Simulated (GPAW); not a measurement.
**CsI (Pm-3m): dielectric function**

What do local fields and a kernel do to the response of CsI (Pm-3m)?

Program: GPAW 26.7.0. Level of theory: LDA and many-body steps on it, plane waves. Results are calculated unless marked as measured.

**1. The structure**

Symmetry: Pm-3m, No. 221, cubic system. The conventional cell has a = 4.567 Å, b = 4.567 Å, c = 4.567 Å, α = 90.00°, β = 90.00°, γ = 90.00°. Cs has 8 I at 3.95 Å nearest. I has 8 Cs at 3.95 Å nearest. Farther neighbours and most contacts between anions are not listed.

Structure file:

```cif
data_structure
_symmetry_space_group_name_H-M 'Pm-3m'
_symmetry_Int_Tables_number 221
_cell_length_a 4.5667
_cell_length_b 4.5667
_cell_length_c 4.5667
_cell_angle_alpha 90.000
_cell_angle_beta 90.000
_cell_angle_gamma 90.000
_cell_volume 95.24
loop_
_atom_site_label
_atom_site_type_symbol
_atom_site_symmetry_multiplicity
_atom_site_Wyckoff_symbol
_atom_site_fract_x
_atom_site_fract_y
_atom_site_fract_z
_atom_site_occupancy
Cs1 Cs 1 a 0.00000 0.00000 0.00000 1
I1 I 1 b 0.50000 0.50000 0.50000 1
```

The cell and positions come from the Crystallography Open Database and are kept as given unless a step says otherwise. Spin-orbit coupling is left out unless a step names it.

**2. Empty states on the mesh, 6×6×6 mesh, 126 bands**

This step: GPAW 26.7.0; DFT, LDA, plane waves, PAW.

The sums over transitions need many empty states on a uniform mesh; this step solves for them.

Input file run.py:

```python
import json
import numpy as np
from gpaw.mpi import world
from gpaw import GPAW

calc = GPAW('gs.gpw').fixed_density(kpts={'size': (6, 6, 6), 'gamma': True},
    nbands=147,
    convergence={'bands': 126},
    txt='nscf.txt')
calc.write('full.gpw', mode='all')
res = {}
kpts = calc.get_ibz_k_points()
res['kpts'] = kpts
res['eigenvalues'] = [calc.get_eigenvalues(kpt=k) for k in range(len(kpts))]
res['n_electrons'] = calc.get_number_of_electrons()

if world.rank == 0:
    with open('result.json', 'w') as f:
        json.dump(res, f, default=lambda x: x.tolist())
```

Run with:

```sh
$ mpirun -n 4 gpaw python run.py
```

Numbers of over 12 decimals in the logs are rounded to 6 here.

Log:

```text
Diagonalizing LCAO Hamiltonian
Converting LCAO to pw mode
convergence criteria:
- Maximum integral of absolute [eigenst]ate change: 4e-08 eV^2 / valence electron
maximum number of iterations: 100

SCF iterations
|iter     |     time |      energy | eigst |  dens |
|iter:   1|  |             | +4.33 |       |
|iter:   2|  |             | +3.14 |       |
|iter:   3|  |             | +2.02 |       |
[...]
|iter:  14|  |             | -6.80 |       |
|iter:  15|  |             | -7.23 |       |
|iter:  16|  |             | -7.63c|       |
SCF steps: 16
  __  _  _
 | _ |_)|_||  |
 |__||  | ||/\| - 26.7.0

Input parameters:
  mode=PW(ecut=450.000000),
  convergence={'bands': 126},
  gpts=array([24, 24, 24]),
  kpts=MonkhorstPack(size=(6, 6, 6), gamma=True),
  maxiter=100,
  nbands=147,
  occupations=Occupations(name='fermi-dirac', width=0.001, fixmagmom=False),
  parallel={},
  xc=XC(name='LDA')
# Writing to full.gpw (mode='all')
  [... matrices ...]

timing:  # [seconds]
  Total: 0.067  # ━━━━━━━━━━━━━━━━━━━━━━━━━━━━━━━━━━━━━━━━━━━━━━━━━━━━━━━━━━━
```

Wall time 50 s (4 MPI ranks of Arm Neoverse V1, shared host); peak memory 0.8 GiB.

This step gave:

| Quantity | Value |
| --- | --- |
| gap | 3.533 eV |
| k of the valence top | 0.5, 0.5, 0 |
| k of the conduction bottom | 0, 0, 0 |
| least direct gap | 3.623 eV |
| k points computed | 20 |
| lowest point of the top converged band, above the valence top | 58.9638 eV |

On this mesh the gap is 3.533 eV.

**3. RPA response**

The response function is computed on a frequency grid, with local fields up to the given cutoff.

This step: linear response, RPA, on LDA, plane waves, PAW.

Input file run.py:

```python
import json
import numpy as np
from gpaw.mpi import world
from gpaw.response.df import DielectricFunction

df = DielectricFunction('full.gpw',
    ecut=50,
    nbands=126,
    eta=0.2,
    frequencies={'type': 'nonlinear', 'domega0': 0.05, 'omega2': 10.0},
    intraband=False,
    txt='df.txt')
res = {'optical': {}, 'eels': []}
for d in 'x':
    y0, y = df.get_dielectric_function(direction=d, xc='RPA', filename=None)
    res['optical'][d] = [y0.real, y0.imag, y.real, y.imag]
res['w'] = df.get_frequencies()
for q_c in [[0.1666666667, 0, 0], [0.5, 0, 0], [0.8333333333, 0, 0], [1.1666666667, 0, 0]]:
    res['eels'].append(df.get_eels_spectrum(q_c=q_c, xc='RPA', filename=None))

if world.rank == 0:
    with open('result.json', 'w') as f:
        json.dump(res, f, default=lambda x: x.tolist())
```

Run with:

```sh
$ mpirun -n 4 gpaw python run.py
```

Log:

```text
Using integrator: PointIntegrator
NonLinearFrequencyDescriptor(from 0.000 to 85.992 eV, 378 points)
Nonperiodic BCs:  [False False False]
Using integrator: PointIntegrator
NonLinearFrequencyDescriptor(from 0.000 to 85.992 eV, 378 points)
Nonperiodic BCs:  [False False False]

Calculating chi0 body with:
    Ground state adapter containing:
    Number of spins: 1
    Number of kpoints: 216
    Number of irreducible kpoints: 20
    Number of completely occupied states: 8
    Number of partially occupied states: 8
    Occupied states memory: 1.6875 M / cpu

    Linear response parametrization:
    q_c: [0.0, 0.0, 0.0]
    Number of frequency points: 378
    Planewave cutoff: 50.0
    Number of bands: 126
    Number of planewaves: 81
    Broadening (eta): 0.2
    comm.size: 4
    kncomm.size: 4
    blockcomm.size: 1

    Memory estimate of potentially large arrays:
        chi0_wGG: 37.842682 M / cpu
Integrating chi0 body.

Symmetries of q_c:
    Direct symmetries (Uq -> q): 48
    Indirect symmetries (TUq -> q): 0
In total 48 allowed symmetries.

  [... matrices ...]
20 groups of equivalent kpoints. 90.740741% reduction.

Integral kind: spectral function

Calculating chi0 optical extensions with:
    Ground state adapter containing:
    Number of spins: 1
    Number of kpoints: 216
    Number of irreducible kpoints: 20
    Number of completely occupied states: 8
    Number of partially occupied states: 8
    Occupied states memory: 1.6875 M / cpu

    Linear response parametrization:
    Number of frequency points: 378
    Planewave cutoff: 50.0
    Number of bands: 126
    Number of planewaves: 81
    Broadening (eta): 0.2
Integrating chi0 head and wings.

Symmetries of q_c:
    Direct symmetries (Uq -> q): 48
    Indirect symmetries (TUq -> q): 0
In total 48 allowed symmetries.

  [... matrices ...]
20 groups of equivalent kpoints. 90.740741% reduction.

Integral kind: spectral function wings

Calculating chi0 body with:
    Ground state adapter containing:
    Number of spins: 1
    Number of kpoints: 216
    Number of irreducible kpoints: 20
    Number of completely occupied states: 8
    Number of partially occupied states: 8
    Occupied states memory: 1.6875 M / cpu

    Linear response parametrization:
    q_c: [0.1666666667, 0.0, 0.0]
    Number of frequency points: 378
    Planewave cutoff: 50.0
    Number of bands: 126
    Number of planewaves: 81
    Broadening (eta): 0.2
    comm.size: 4
    kncomm.size: 4
    blockcomm.size: 1

    Memory estimate of potentially large arrays:
        chi0_wGG: 37.842682 M / cpu
Integrating chi0 body.

Symmetries of q_c:
    Direct symmetries (Uq -> q): 8
    Indirect symmetries (TUq -> q): 0
In total 8 allowed symmetries.

  [... matrices ...]
60 groups of equivalent kpoints. 72.222222% reduction.

Integral kind: spectral function

[... 3 further calls ...]
```

It took 24 s on 4 MPI ranks; peak memory 1.3 GiB.

This step gave:

```yaml
eps_at_zero_frequency: 3.205
the_same_without_local_fields: 3.866
```

The static value is 3.21.

The ε₂ has structure finer than the step of the table below, so its rows give means over 1 eV, whole bins alone (the curve runs from 0 to 39.8 eV). Peaks (eV: height): xx, no local fields 5.8: 6.56, 7.2: 5.12, 12.0: 2.87; xx, local fields 6.0: 4.80, 7.6: 4.14, 12.2: 1.90.

RPA, broadening 0.2 eV. The ε₂ by photon energy; means over each step:

| photon energy (eV) | xx, no local fields | xx, local fields |
| --- | --- | --- |
| 1 | 0.0282 | 0.0203 |
| 2 | 0.0714 | 0.0511 |
| 3 | 0.209 | 0.155 |
| 4 | 1.08 | 0.781 |
| 5 | 3.84 | 2.44 |
| 6 | 5.38 | 3.89 |
| 7 | 4.56 | 3.05 |
| 8 | 2.73 | 3.10 |
| 9 | 1.38 | 1.30 |
| 10 | 1.61 | 1.12 |
| 11 | 1.97 | 1.62 |
| 12 | 2.60 | 1.79 |
| 13 | 2.33 | 1.40 |
| 14 | 2.27 | 1.18 |
| 15 | 1.74 | 1.30 |
| 16 | 0.774 | 0.926 |
| 17 | 1.02 | 0.685 |
| 18 | 0.690 | 0.878 |
| 19 | 0.388 | 0.755 |
| 20 | 0.328 | 0.525 |
| 21 | 0.293 | 0.400 |
| 22 | 0.274 | 0.407 |
| 23 | 0.237 | 0.369 |
| 24 | 0.195 | 0.331 |
| 25 | 0.180 | 0.331 |
| 26 | 0.135 | 0.318 |
| 27 | 0.113 | 0.264 |
| 28 | 0.0967 | 0.244 |
| 29 | 0.0842 | 0.223 |
| 30 | 0.0722 | 0.203 |
| 31 | 0.0625 | 0.172 |
| 32 | 0.0507 | 0.146 |
| 33 | 0.0434 | 0.122 |
| 34 | 0.0479 | 0.123 |
| 35 | 0.0400 | 0.128 |
| 36 | 0.0300 | 0.0886 |
| 37 | 0.0260 | 0.0658 |
| 38 | 0.0263 | 0.0657 |
| 39 | 0.0243 | 0.0615 |

The loss function, xx has structure finer than the step of the table below, so its rows give means over 1 eV, whole bins alone (the curve runs from 0 to 39.8 eV). Peaks (eV: height): 9.0: 0.738, 16.4: 1.20, 20.4: 1.31.

Optical limit, local fields. Loss function, xx against energy loss; means over each step:

| energy loss (eV) | loss function, xx |
| --- | --- |
| 1 | 0.00189 |
| 2 | 0.00430 |
| 3 | 0.0101 |
| 4 | 0.0348 |
| 5 | 0.0813 |
| 6 | 0.179 |
| 7 | 0.227 |
| 8 | 0.337 |
| 9 | 0.656 |
| 10 | 0.424 |
| 11 | 0.377 |
| 12 | 0.442 |
| 13 | 0.631 |
| 14 | 0.656 |
| 15 | 0.642 |
| 16 | 1.03 |
| 17 | 0.856 |
| 18 | 0.781 |
| 19 | 1.12 |
| 20 | 1.25 |
| 21 | 0.988 |
| 22 | 0.854 |
| 23 | 0.779 |
| 24 | 0.705 |
| 25 | 0.644 |
| 26 | 0.665 |
| 27 | 0.565 |
| 28 | 0.521 |
| 29 | 0.458 |
| 30 | 0.422 |
| 31 | 0.361 |
| 32 | 0.301 |
| 33 | 0.232 |
| 34 | 0.220 |
| 35 | 0.239 |
| 36 | 0.165 |
| 37 | 0.116 |
| 38 | 0.109 |
| 39 | 0.0995 |

The -Im 1/eps(q) has structure finer than the step of the table below, so its rows give means over 2 eV, whole bins alone (the curve runs from 0 to 39.8 eV). Peaks (eV: height): q = 0.229 1/A 8.8: 0.730, 16.4: 1.15, 19.4: 1.34; q = 0.688 1/A 9.0: 0.558, 15.6: 0.871, 20.4: 1.05; q = 1.147 1/A 22.2: 0.956, 25.8: 0.842; q = 1.605 1/A 22.6: 0.576, 25.8: 0.605, 31.2: 0.547.

RPA, local fields; q along the first reciprocal vector. The -Im 1/eps(q) by energy loss; means over each step:

| energy loss (eV) | q = 0.229 1/A | q = 0.688 1/A | q = 1.147 1/A | q = 1.605 1/A |
| --- | --- | --- | --- | --- |
| 2 | 0.00396 | 0.00273 | 0.00187 | 0.00121 |
| 4 | 0.0263 | 0.0102 | 0.00722 | 0.00589 |
| 6 | 0.156 | 0.0821 | 0.0544 | 0.0498 |
| 8 | 0.381 | 0.287 | 0.143 | 0.0641 |
| 10 | 0.455 | 0.381 | 0.244 | 0.101 |
| 12 | 0.466 | 0.381 | 0.309 | 0.157 |
| 14 | 0.625 | 0.550 | 0.400 | 0.239 |
| 16 | 0.919 | 0.771 | 0.531 | 0.331 |
| 18 | 0.843 | 0.824 | 0.639 | 0.371 |
| 20 | 1.23 | 1.02 | 0.713 | 0.463 |
| 22 | 0.897 | 0.892 | 0.821 | 0.506 |
| 24 | 0.732 | 0.777 | 0.675 | 0.468 |
| 26 | 0.656 | 0.701 | 0.720 | 0.564 |
| 28 | 0.498 | 0.506 | 0.541 | 0.508 |
| 30 | 0.393 | 0.374 | 0.419 | 0.485 |
| 32 | 0.264 | 0.282 | 0.356 | 0.443 |
| 34 | 0.198 | 0.203 | 0.254 | 0.335 |
| 36 | 0.137 | 0.151 | 0.190 | 0.281 |
| 38 | 0.0850 | 0.110 | 0.143 | 0.223 |

**4. ALDA response**

This step: linear response, ALDA, on LDA, plane waves, PAW.

run.py, as its differences from that of step 3:

```diff
@@ -14,7 +14,7 @@
 for d in 'x':
-    y0, y = df.get_dielectric_function(direction=d, xc='RPA', filename=None)
+    y0, y = df.get_dielectric_function(direction=d, xc='ALDA', filename=None)
     res['optical'][d] = [y0.real, y0.imag, y.real, y.imag]
 res['w'] = df.get_frequencies()
-for q_c in [[0.1666666667, 0, 0], [0.5, 0, 0], [0.8333333333, 0, 0], [1.1666666667, 0, 0]]:
-    res['eels'].append(df.get_eels_spectrum(q_c=q_c, xc='RPA', filename=None))
+for q_c in [[0.8333333333, 0, 0]]:
+    res['eels'].append(df.get_eels_spectrum(q_c=q_c, xc='ALDA', filename=None))
```

Run with:

```sh
$ mpirun -n 4 gpaw python run.py
```

Log:

```text
Using integrator: PointIntegrator
NonLinearFrequencyDescriptor(from 0.000 to 85.992 eV, 378 points)
Nonperiodic BCs:  [False False False]
Using integrator: PointIntegrator
NonLinearFrequencyDescriptor(from 0.000 to 85.992 eV, 378 points)
Nonperiodic BCs:  [False False False]

Calculating chi0 body with:
    Ground state adapter containing:
    Number of spins: 1
    Number of kpoints: 216
    Number of irreducible kpoints: 20
    Number of completely occupied states: 8
    Number of partially occupied states: 8
    Occupied states memory: 1.6875 M / cpu

    Linear response parametrization:
    q_c: [0.0, 0.0, 0.0]
    Number of frequency points: 378
    Planewave cutoff: 50.0
    Number of bands: 126
    Number of planewaves: 81
    Broadening (eta): 0.2
    comm.size: 4
    kncomm.size: 4
    blockcomm.size: 1

    Memory estimate of potentially large arrays:
        chi0_wGG: 37.842682 M / cpu
Integrating chi0 body.

Symmetries of q_c:
    Direct symmetries (Uq -> q): 48
    Indirect symmetries (TUq -> q): 0
In total 48 allowed symmetries.

  [... matrices ...]
20 groups of equivalent kpoints. 90.740741% reduction.

Integral kind: spectral function

Calculating chi0 optical extensions with:
    Ground state adapter containing:
    Number of spins: 1
    Number of kpoints: 216
    Number of irreducible kpoints: 20
    Number of completely occupied states: 8
    Number of partially occupied states: 8
    Occupied states memory: 1.6875 M / cpu

    Linear response parametrization:
    Number of frequency points: 378
    Planewave cutoff: 50.0
    Number of bands: 126
    Number of planewaves: 81
    Broadening (eta): 0.2
Integrating chi0 head and wings.

Symmetries of q_c:
    Direct symmetries (Uq -> q): 48
    Indirect symmetries (TUq -> q): 0
[...]
(l,m)   max weight  avg weight  included
      (0,0)   1.00000000  0.99999983  yes
      (1,-1)  0.00000000  0.00000000  yes
      (1,0)   0.00000000  0.00000000  yes
[...]
In total: 1.000000 of the surface norm square is covered on average
      In total: 1.000000 of the surface norm square could be covered on average

    RSHE of atom 1
      (l,m)   max weight  avg weight  included
[...]
In total: 1.0 of the surface norm square is covered on average
      In total: 1.0 of the surface norm square could be covered on average

  [... matrices ...]

Calculating chi0 body with:
    Ground state adapter containing:
    Number of spins: 1
    Number of kpoints: 216
    Number of irreducible kpoints: 20
    Number of completely occupied states: 8
    Number of partially occupied states: 8
    Occupied states memory: 1.6875 M / cpu

    Linear response parametrization:
    q_c: [0.8333333333, 0.0, 0.0]
    Number of frequency points: 378
    Planewave cutoff: 50.0
    Number of bands: 126
    Number of planewaves: 81
    Broadening (eta): 0.2
    comm.size: 4
    kncomm.size: 4
    blockcomm.size: 1

    Memory estimate of potentially large arrays:
        chi0_wGG: 37.842682 M / cpu
Integrating chi0 body.

Symmetries of q_c:
    Direct symmetries (Uq -> q): 8
    Indirect symmetries (TUq -> q): 0
In total 8 allowed symmetries.

  [... matrices ...]
60 groups of equivalent kpoints. 72.222222% reduction.

Integral kind: spectral function

Calculating ALDA kernel
Calculating f(G)
    Calculating PAW corrections

    RSHE of atom 0
      (l,m)   max weight  avg weight  included
[...]
[... further lines of this kind ...]
      In total: 1.000000 of the surface norm square is covered on average
      In total: 1.000000 of the surface norm square could be covered on average

    RSHE of atom 1
      (l,m)   max weight  avg weight  included
[...]
(4,-2)  0.00000000  0.00000000  yes
      (4,-1)  0.00000000  0.00000000  yes
      In total: 1.0 of the surface norm square is covered on average
      In total: 1.0 of the surface norm square could be covered on average
```

Wall time 14 s (4 MPI ranks); peak memory 1.3 GiB.

Numbers from this step:

| Property | Result |
| --- | --- |
| ε at zero frequency | 3.462 |
| the same without local fields | 3.866 |

The static value is 3.46.

The ε₂ has structure finer than the step of the table below, so its rows give means over 2 eV, whole bins alone (the curve runs from 0 to 39.8 eV). Peaks (eV: height): xx, no local fields 5.8: 6.56, 7.2: 5.12, 12.0: 2.87; xx, local fields 5.8: 5.44, 7.6: 4.19, 11.6: 2.10.

ALDA, broadening 0.2 eV. The ε₂ by photon energy; means over each step:

| photon energy (eV) | xx, no local fields | xx, local fields |
| --- | --- | --- |
| 2 | 0.0786 | 0.0688 |
| 4 | 1.30 | 1.18 |
| 6 | 4.97 | 4.02 |
| 8 | 2.95 | 2.74 |
| 10 | 1.61 | 1.33 |
| 12 | 2.40 | 1.86 |
| 14 | 2.25 | 1.34 |
| 16 | 0.968 | 0.936 |
| 18 | 0.716 | 0.870 |
| 20 | 0.328 | 0.472 |
| 22 | 0.270 | 0.374 |
| 24 | 0.202 | 0.309 |
| 26 | 0.140 | 0.264 |
| 28 | 0.0985 | 0.201 |
| 30 | 0.0719 | 0.165 |
| 32 | 0.0510 | 0.121 |
| 34 | 0.0459 | 0.108 |
| 36 | 0.0305 | 0.0736 |
| 38 | 0.0258 | 0.0568 |

**5. RPA response, local-field cutoff (6×6×6 mesh, 126 bands, screening to 100 eV, broadening 0.2 eV)**

This step: linear response, RPA, on LDA, plane waves, PAW.

run.py, as its differences from that of step 4:

```diff
@@ -6,3 +6,3 @@
 df = DielectricFunction('full.gpw',
-    ecut=50,
+    ecut=100,
     nbands=126,
@@ -14,3 +14,3 @@
 for d in 'x':
-    y0, y = df.get_dielectric_function(direction=d, xc='ALDA', filename=None)
+    y0, y = df.get_dielectric_function(direction=d, xc='RPA', filename=None)
     res['optical'][d] = [y0.real, y0.imag, y.real, y.imag]
@@ -18,3 +18,3 @@
 for q_c in [[0.8333333333, 0, 0]]:
-    res['eels'].append(df.get_eels_spectrum(q_c=q_c, xc='ALDA', filename=None))
+    res['eels'].append(df.get_eels_spectrum(q_c=q_c, xc='RPA', filename=None))
```

Run with:

```sh
$ mpirun -n 4 gpaw python run.py
```

Log:

```text
Using integrator: PointIntegrator
NonLinearFrequencyDescriptor(from 0.000 to 85.992 eV, 378 points)
Nonperiodic BCs:  [False False False]
Using integrator: PointIntegrator
NonLinearFrequencyDescriptor(from 0.000 to 85.992 eV, 378 points)
Nonperiodic BCs:  [False False False]

Calculating chi0 body with:
    Ground state adapter containing:
    Number of spins: 1
    Number of kpoints: 216
    Number of irreducible kpoints: 20
    Number of completely occupied states: 8
    Number of partially occupied states: 8
    Occupied states memory: 1.6875 M / cpu

    Linear response parametrization:
    q_c: [0.0, 0.0, 0.0]
    Number of frequency points: 378
    Planewave cutoff: 100.0
    Number of bands: 126
    Number of planewaves: 203
    Broadening (eta): 0.2
    comm.size: 4
    kncomm.size: 4
    blockcomm.size: 1

    Memory estimate of potentially large arrays:
        chi0_wGG: 237.686188 M / cpu
Integrating chi0 body.

Symmetries of q_c:
    Direct symmetries (Uq -> q): 48
    Indirect symmetries (TUq -> q): 0
In total 48 allowed symmetries.

  [... matrices ...]
20 groups of equivalent kpoints. 90.740741% reduction.

Integral kind: spectral function

Calculating chi0 optical extensions with:
    Ground state adapter containing:
    Number of spins: 1
    Number of kpoints: 216
    Number of irreducible kpoints: 20
    Number of completely occupied states: 8
    Number of partially occupied states: 8
    Occupied states memory: 1.6875 M / cpu

    Linear response parametrization:
    Number of frequency points: 378
    Planewave cutoff: 100.0
    Number of bands: 126
    Number of planewaves: 203
    Broadening (eta): 0.2
Integrating chi0 head and wings.

Symmetries of q_c:
    Direct symmetries (Uq -> q): 48
    Indirect symmetries (TUq -> q): 0
In total 48 allowed symmetries.

  [... matrices ...]
20 groups of equivalent kpoints. 90.740741% reduction.

Integral kind: spectral function wings

Calculating chi0 body with:
    Ground state adapter containing:
    Number of spins: 1
    Number of kpoints: 216
    Number of irreducible kpoints: 20
    Number of completely occupied states: 8
    Number of partially occupied states: 8
    Occupied states memory: 1.6875 M / cpu

    Linear response parametrization:
    q_c: [0.8333333333, 0.0, 0.0]
    Number of frequency points: 378
    Planewave cutoff: 100.0
    Number of bands: 126
    Number of planewaves: 223
    Broadening (eta): 0.2
    comm.size: 4
    kncomm.size: 4
    blockcomm.size: 1

    Memory estimate of potentially large arrays:
        chi0_wGG: 286.828033 M / cpu
Integrating chi0 body.

Symmetries of q_c:
    Direct symmetries (Uq -> q): 8
    Indirect symmetries (TUq -> q): 0
In total 8 allowed symmetries.

  [... matrices ...]
60 groups of equivalent kpoints. 72.222222% reduction.

Integral kind: spectral function
```

Run time: 21 s. Hardware: 4 MPI ranks; peak memory 3.5 GiB.

This step gave:

| Item | Value |
| --- | --- |
| ε at zero frequency | 3.198 |
| the same without local fields | 3.866 |

The static value is 3.20.

[end of part 1 of 2]

[Paths, hosts, dates, memory and timing lines, banners, echoed tables and standing remarks are left out of the program output.]

[Logs are printed without paths, hosts, clocks, repeated set-up lines and the standing remarks that a program may print on its own settings, such as how far it seeks lower states.]

[Runs of the session that timed out or met a known fault of the program may be left out.]

[Hosts, paths, dates, database ids (printed as entryN), source tags and the programs' standing remarks are cut or masked in the printed files.]
